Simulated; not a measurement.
# Charge state −1 of W_Si in SiO2 (P3_121), part 2 of 2

Aim: the structure, spin and electronic states of W_Si in SiO2 (P3_121) with charge −1. The model is a cell of 72 host atoms with 1 Si taken out and 1 W put in.

Plane-wave PAW DFT, r2SCAN; relaxation and single points of a defect supercell at fixed charge in a uniform background.

So far: Starting point; Relaxing the atoms, r2SCAN.

### 3. Levels and charges at this geometry

Level of this step: plane-wave PAW DFT, r2SCAN; single point of a charged defect supercell on the structure relaxed with r2SCAN; PAW set soft_1.

Defect states can disperse in a cell of this size, so the energy is taken again at a 2×2×2 shifted mesh, on the relaxed structure. This run also reports how far each state near the gap is spread, and the spin density at the nuclei.

The sampling is now a 2×2×2 shifted mesh.

File qm1_M1.point/input.yaml:

```yaml
crystal:
  checkpoint: "../qm1_M1.relax.run"
  host: checkpoint
total_charge: -1
basis:
  ecutwfc: 500
  xc_grid: 2
hamiltonian:
  xc: r2scan
  pseudopotentials: { kind: paw, paw: { folder: soft_1 } }
kpoints:
  mp_grid: { grid: [2, 2, 2], shift: [0.5, 0.5, 0.5] }
magnetization:
  spin_polarized: true
  initial_magnetization: 1
  spin_locking: { lock_magnetization: hard }
scf:
  occupations: { method: fermi_dirac, width: 0.01 }
  max_iter: 80
output:
  forces: true
  eigenvalues: true
  charged_corrections:
    epsilon: [2.49, 2.49, 2.52]
    static_epsilon: [4.64, 4.64, 4.86]
    defect_position: [0.265514, 0.265514, 0.5]
  eigenstates: { localisation: true }
  populations: true
  efg: {}
checkpoint:
  read: "../qm1_M1.relax.run"
  write: "../qm1_M1.point.run"
  compress: false
  write_wavefunctions: false
  write_every: 100000
```

Command:

```console
dft run input.yaml --threads 4 --pin off --max-ram 15073MiB --backend cpu --events-out ev --progress --plain --runs-dir out
```

Numbers of over 12 decimals in the logs are rounded to 6 here.

The log of the run:

```text
[...]
crystal.checkpoint: the structure is that of <dir>, a `relax` run, at its step 13: its result, under r2scan at a charge of -1 e; 72 atoms read, 1 with a starting moment; crystal.structure_sha256 for this input is
W: output.efg is read without spin–orbit coupling, which moves field gradients at and beside such atoms by some per cent and up to a factor of two; PAW files take it under magnetization.noncollinear and magnetization.spin_orbit
[...]
Crystal: 72 atoms, lattice volume = 908.797 Å³
Basis set: ecut = 500 eV, 23025 PW (Γ), exchange–correlation on 144×144×160 points (8 copies of the dense FFT grid, shifted against one another)
Bands: 270, of which v1, the nominal top of the filled ones, is band 198 counted from 1 (197 counted from 0)
Symmetry: 1 space group operations
[...]
k-points: 4 of 8 (time reversal used)
[...]
Stability of the state it starts from, as read at its close in the collinear treatment: not read, because the mixer in use, unlike msr1, does not test its closes by its own steps (another_mixer); its run was given moments
Starting moments: Σ|m| = 1 μB on 1 of 72 sites; this step starts from the density that it was given
[...]
SCF iter   8: F=-52468.139124 eV  HF=-52468.139124 eV  |F-HF|=6.62e-10  |Δ(HF+E_count)|=   8.53e-9  Δρ=6.20e-7 (↑6.20e-7 ↓4.96e-7)  dr2=4.92e-9  dr2_τ=1.47e-10  dr2_m=6.43e-10  M=1.000 μB ∫|m|=1.109 μB  ethr=3.53e-12  ⟨swp⟩=4.0  Hψ=5362  notcnv=0
SCF 1 converged in 8 iterations: F = -52468.139124 eV  dr2 = 4.92e-9
[...]
this state was not tested for a lower state beside it, because the mixer in use, unlike msr1, does not test its closes by its own steps (another_mixer; see scf.mixing.algorithm and scf.lower_state_search)
SCF converged after 8 iterations
Magnetization: 1.0000 μB (198.0000 up, 197.0000 down)
Absolute magnetization: 1.1193 μB (∫|ρ↑−ρ↓|, with the PAW one-centre terms)
[...]
Per-site moments (μB) at R_I (Å): [(1.3317160002170983e-5, 0.664741), (0.00128423, 0.665634), (-1.4007698918044597e-6, 0.663991), [... 69 left out ...]
Free energy (F): -52468.139124 eV
[...]
Internal energy: -52468.139124 eV  (E = F + TS)
E sigma→0 (E₀):  -52468.139124 eV
Fermi energy:    8.069442 (↑ 8.069442, ↓ 8.043690) eV
[...]
--- Forces (eV/Å), atoms counted from 1 ---
  atom   1  Si    -0.00006493    -0.00042996     0.00157125
  atom   2  Si    -0.00996183    -0.00225198    -0.00308329
  [... 1 atom left out ...]
  atom   4  O     -0.00470518    -0.01200802     0.00208598
  [... 4 atoms left out ...]
  atom   9  O      0.00233988     0.00354035     0.00667578
  atom  10  W      0.01883198     0.02242152     0.00010987
  [... 1 atom left out ...]
  atom  12  Si     0.00629891    -0.00554785    -0.00084318
  [... 1 atom left out ...]
  atom  14  O      0.00030267     0.00448052    -0.00819950
  atom  15  O     -0.00301032     0.01024769    -0.00366375
  atom  16  O     -0.00717720    -0.01298485    -0.00397763
  [... 13 atoms left out ...]
  atom  30  Si     0.00130016    -0.00060451     0.00790908
  [... 7 atoms left out ...]
  atom  38  Si    -0.00825893    -0.00592501    -0.00045944
  [... 34 atoms left out ...]
  max |Σ_I F_I| component: 7.81e-4 eV/Å
--- PAW observables at the nuclei: V_zz in 10²¹ V/m², potentials from the cell's mean, atoms counted from 1 ---
  [... 2 lines on atoms farther from the defect left out ...]
  atom   2  Si V_zz =    -2.154209   η = 0.3694   by run symmetry: allowed
            electrostatic potential = -1354.605566 V   contact ρ = 12845.452144 e/Å³   contact ρ_s (e/Å³): all electrons +0.085406, valence +0.085557
  [... 2 lines on atoms farther from the defect left out ...]
  atom   4  O  V_zz =    +4.169219   η = 0.6221   by run symmetry: allowed
[...]
atom   9  O  V_zz =    +4.922950   η = 0.3799   by run symmetry: allowed
[...]
atom  10  W  V_zz =   +39.849738   η = 0.0218   by run symmetry: allowed
[...]
atom  12  Si V_zz =    -2.195698   η = 0.3578   by run symmetry: allowed
[...]
atom  14  O  V_zz =    +5.056766   η = 0.4136   by run symmetry: allowed
[...]
atom  15  O  V_zz =    +9.280526   η = 0.2264   by run symmetry: allowed
[...]
atom  16  O  V_zz =    +4.306765   η = 0.5985   by run symmetry: allowed
[...]
atom  30  Si V_zz =    -2.672231   η = 0.3510   by run symmetry: allowed
[...]
atom  38  Si V_zz =    -2.634126   η = 0.3553   by run symmetry: allowed
[...]
F Makov-Payne    = n/a  (the rows are of the electrons' constant alone; dft place-levels tells what screens the charge)
[...]
--- Band table (eV; the first three rows and the last of 8) ---
[...]
[... further k-points left out ...]
--- Löwdin populations: 72 sites ---
  site symbol       q [e]    m [muB]
     0     Si      2.2045     0.0000
     1     Si      2.2604     0.0049
  [... 1 atom left out ...]
     3      O      6.7264     0.0165
  [... 4 atoms left out ...]
     8      O      6.7500     0.0311
     9      W     12.8836     0.8753
  [... 1 atom left out ...]
    11     Si      2.2596     0.0046
  [... 1 atom left out ...]
    13      O      6.7510     0.0311
    14      O      6.7950    -0.0004
    15      O      6.7297     0.0196
  [... 13 atoms left out ...]
    29     Si      2.2563     0.0002
  [... 7 atoms left out ...]
    37     Si      2.2578    -0.0003
  [... 34 atoms left out ...]
  spilling = 0.013169 (of n_electrons = 395.000000)
```

Wall time 5.1 min (4 threads of Arm Neoverse V1, shared host); peak memory 6.3 GiB; 19 min of CPU time.

The column dr2 measures how far the density is from self-consistency, as an energy; F and HF (Harris–Foulkes) agree once it is small.

Under r2SCAN at a 2×2×2 shifted mesh the largest force component on this structure is 0.02 eV/Å.

States next to the filling edge at the first k-point, on the run's own zero (eigenstates.tsv). The participation number counts the atoms that a state is spread over, of 72; bands count from 0.

| spin | band | energy (eV) | occupation | participation | largest share on | share |
| --- | --- | --- | --- | --- | --- | --- |
| down | 191 | 2.199 | 1.00 | 23.6 | O4 | 0.10 |
| down | 192 | 2.212 | 1.00 | 23.0 | O9 | 0.10 |
| down | 193 | 2.269 | 1.00 | 14.9 | O14 | 0.16 |
| down | 194 | 2.506 | 1.00 | 5.3 | O9 | 0.39 |
| down | 195 | 2.548 | 1.00 | 5.6 | O14 | 0.38 |
| down | 196 | 6.913 | 1.00 | 2.5 | W10 | 0.62 |
| down | 197 | 9.181 | 0.00 | 2.4 | W10 | 0.63 |
| down | 198 | 9.212 | 0.00 | 2.5 | W10 | 0.62 |
| down | 199 | 9.307 | 0.00 | 2.3 | W10 | 0.65 |
| down | 200 | 9.715 | 0.00 | 64.6 | W10 | 0.03 |
| down | 201 | 10.058 | 0.00 | 20.3 | W10 | 0.16 |
| up | 192 | 2.189 | 1.00 | 23.0 | O16 | 0.12 |
| up | 193 | 2.238 | 1.00 | 24.1 | O14 | 0.11 |
| up | 194 | 2.483 | 1.00 | 4.6 | O9 | 0.43 |
| up | 195 | 2.505 | 1.00 | 4.3 | O14 | 0.45 |
| up | 196 | 6.678 | 1.00 | 2.4 | W10 | 0.64 |
| up | 197 | 7.333 | 1.00 | 2.3 | W10 | 0.64 |
| up | 198 | 8.808 | 0.00 | 2.4 | W10 | 0.62 |
| up | 199 | 8.825 | 0.00 | 2.4 | W10 | 0.62 |
| up | 200 | 9.701 | 0.00 | 64.9 | W10 | 0.03 |
| up | 201 | 10.000 | 0.00 | 15.5 | W10 | 0.20 |
| up | 202 | 10.446 | 0.00 | 52.6 | O5 | 0.04 |

Under r2SCAN at the first k-point of a 2×2×2 shifted mesh, the highest filled state is spin up, spread over 2 of 72 atoms, and the lowest empty one, 1.48 eV above it, is spin up, spread over 2 of 72 atoms.

Löwdin populations of the atoms near the centre, and their excess over far atoms of the same element, which can also hold differences between inequivalent host sites (the log counts sites from 0):

| atom | distance from the centre (Å) | electrons | excess |
| --- | --- | --- | --- |
| W10 | 0.06 | 12.884 | - |
| O14 | 1.92 | 6.751 | -0.044 |
| O9 | 1.93 | 6.750 | -0.045 |
| O16 | 1.95 | 6.730 | -0.066 |
| O4 | 1.96 | 6.726 | -0.069 |
| Si30 | 3.05 | 2.256 | 0.050 |
| Si38 | 3.06 | 2.258 | 0.051 |
| Si12 | 3.08 | 2.260 | 0.053 |

The largest moments in the atoms' spheres: W10 0.41, O14 0.02, O9 0.02, O16 0.02, O4 0.01, Si12 0.00 μB.

Isotropic hyperfine couplings from the contact spin densities (Fermi contact term with core polarisation, no dipolar part), the largest:

| atom | isotope | distance from the centre (Å) | contact spin density (e/Å³) | A (MHz) |
| --- | --- | --- | --- | --- |
| W10 | 183W | 0.06 | -5.80 | -162.1 |
| Si38 | 29Si | 3.06 | 0.133 | -17.5 |
| Si30 | 29Si | 3.05 | 0.129 | -17.0 |
| Si12 | 29Si | 3.08 | 0.104 | -13.6 |
| Si2 | 29Si | 3.08 | 0.0854 | -11.2 |
| O58 | 17O | 4.25 | 0.0184 | -1.6 |
| O70 | 17O | 4.25 | 0.0180 | -1.6 |
| O32 | 17O | 3.52 | -0.0178 | 1.6 |
| O8 | 17O | 3.38 | -0.0173 | 1.6 |
| O15 | 17O | 3.37 | -0.0173 | 1.6 |

### 4. Summary of results

* charge: −1
* total moment: 1.00 μB, locked in the input
* energy gained in the first finished relaxation of this state as set up: 15.01 eV, from the randomly displaced start
* largest displacement from the ideal sites: 0.68 Å
* neighbours of W10: O 1.91, O 1.92, O 1.97, O 1.97, Si 3.05, Si 3.06, Si 3.07, Si 3.08 Å
* move of W10 off its site: 0.06 Å
* highest filled state at the first k-point: spin up, spread over 2 of 72 atoms
* lowest empty state at the first k-point: 1.48 eV above it, spin up, spread over 2 of 72 atoms
* largest contact hyperfine coupling: -162 MHz (183W, W10)

What this shows: At charge −1 the cell relaxes by 15.01 eV from its start (a figure that depends in part on that start) in its first finished relaxation; after the last one (r2SCAN) atoms stand up to 0.68 Å from the ideal sites; at the first k-point the highest filled state is spread over 2 of 72 atoms and the lowest empty one lies 1.48 eV above it. The energy fell by 15.014 eV from the randomly displaced start; against the sites as typed, O9 ends farthest off, by 0.68 Å, once the mean shift is taken out. Keep in mind: r2SCAN makes the gap too small and tends to spread out bound carriers; spin–orbit coupling, which can matter with heavy atoms, is left out.

[Logs are printed without paths, hosts, clocks, repeated set-up lines and the standing remarks that a program may print on its own settings, such as how far it seeks lower states.]

[Hosts, paths, dates, database ids (printed as entryN), source tags and the programs' standing remarks are cut or masked in the printed files.]

[A defect's name tells the site on which it was built; relaxed atoms can leave that site.]

[For some hosts the program warned that the k-mesh of the response run may be too coarse for force constants and the static dielectric constant; such warnings are not shown here.]
